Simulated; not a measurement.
## Y (P6_3/mmc, 2 atoms in the cell): mode 4 E2g against volume, fitted and tested on a withheld row

System: Y (P6_3/mmc, 2 atoms in the cell), 2 Y in the cell. From the study “Phonons of Y (P6_3/mmc, 2 atoms in the cell) against volume”.

Method: DFT LDA, scalar-relativistic, plane waves, PAW; PAW set soft_1. Settings shared by all rows: cutoff 420 eV, 15×15×8 k-mesh. These are harmonic frequencies at zero temperature: anharmonic shifts, linewidths and thermal expansion are left out. The PAW files were made for PBE; the program adapts parts of them to the functional of the run, but their partial waves stay those of PBE, an approximation that was not tested in this session. Only the zone centre was solved, so an instability at another wavevector cannot show here.

Each mode is tracked from rest by its pattern, and modes that stay within 0.3 cm⁻¹ of each other stand once; shape and atoms are relaxed in each cell where symmetry leaves them free; all runs use 15×15×8 k points and Methfessel-Paxton smearing of 0.2 eV.

The table, with one value held back:

```
volume (Å³/atom)  mode 4 E2g (cm⁻¹)
          26.923              84.17
          27.521              85.84
           28.12              87.18
          28.718              88.14
          29.316                  ?
          29.615              88.94
          29.915              89.04
          30.513              88.99
          31.111              88.70
           31.71              88.19
```

Fit the rows given and predict the mode 4 E2g at volume = 29.316 Å³/atom.

**Law.** A mode obeys ln ω = const − γ ln V where its Grüneisen parameter γ is constant; over this range γ drifts, so a cubic in u = ln(V/29.615) is fitted. In symbols, ln ω = c0 + c1 u + c2 u² + c3 u³, with mode 4 E2g in cm⁻¹.

**Fit.** Least squares on 9 rows gives c0 = 4.48779, c1 = 0.15724, c2 = -4.23649 and c3 = 1.90753.

```
volume (Å³/atom)    ln ω  computed     fit  computed − fit
          26.923  4.4328     84.17  84.156           0.014
          27.521  4.4525     85.84  85.861          -0.021
           28.12  4.4680     87.18  87.183          -0.003
          28.718  4.4789     88.14  88.137           0.003
          29.615  4.4880     88.94  88.925           0.015
          29.915  4.4891     89.04  89.028           0.012
          30.513  4.4885     88.99  89.011          -0.021
          31.111  4.4853     88.70  88.719          -0.019
           31.71  4.4795     88.19  88.178           0.012
```

At u = 0 the slope gives γ = −c1 = -0.157, and γ changes by −2 c2 = 8.47 per unit of ln V.

**Prediction.** At volume = 29.316 Å³/atom, the fit gives ln ω = 4.4858, so the law predicts 88.744 cm⁻¹. The computed value is 88.75 cm⁻¹, within one unit of its last digit of the prediction. The row lies between fitted rows, so this is an interpolation.

Wall times in the study that this comes from, which may hold more runs than are used here (LDA, Y, 2 atoms, k-mesh 15×15×8, cutoff 420 eV), all on 4 threads of Intel Xeon at 2.80GHz (Skylake/Cascade Lake), shared host:

| run | runs | wall time |
| --- | --- | --- |
| cell relaxation | 12 | 2.8 to 5.5 s each |
| DFPT phonons | 10 | 12 to 16 s each |

[Logs are printed without paths, hosts, clocks, repeated set-up lines and the standing remarks that a program may print on its own settings, such as how far it seeks lower states.]

[Hosts, paths, dates, database ids (printed as entryN), source tags and the programs' standing remarks are cut or masked in the printed files.]
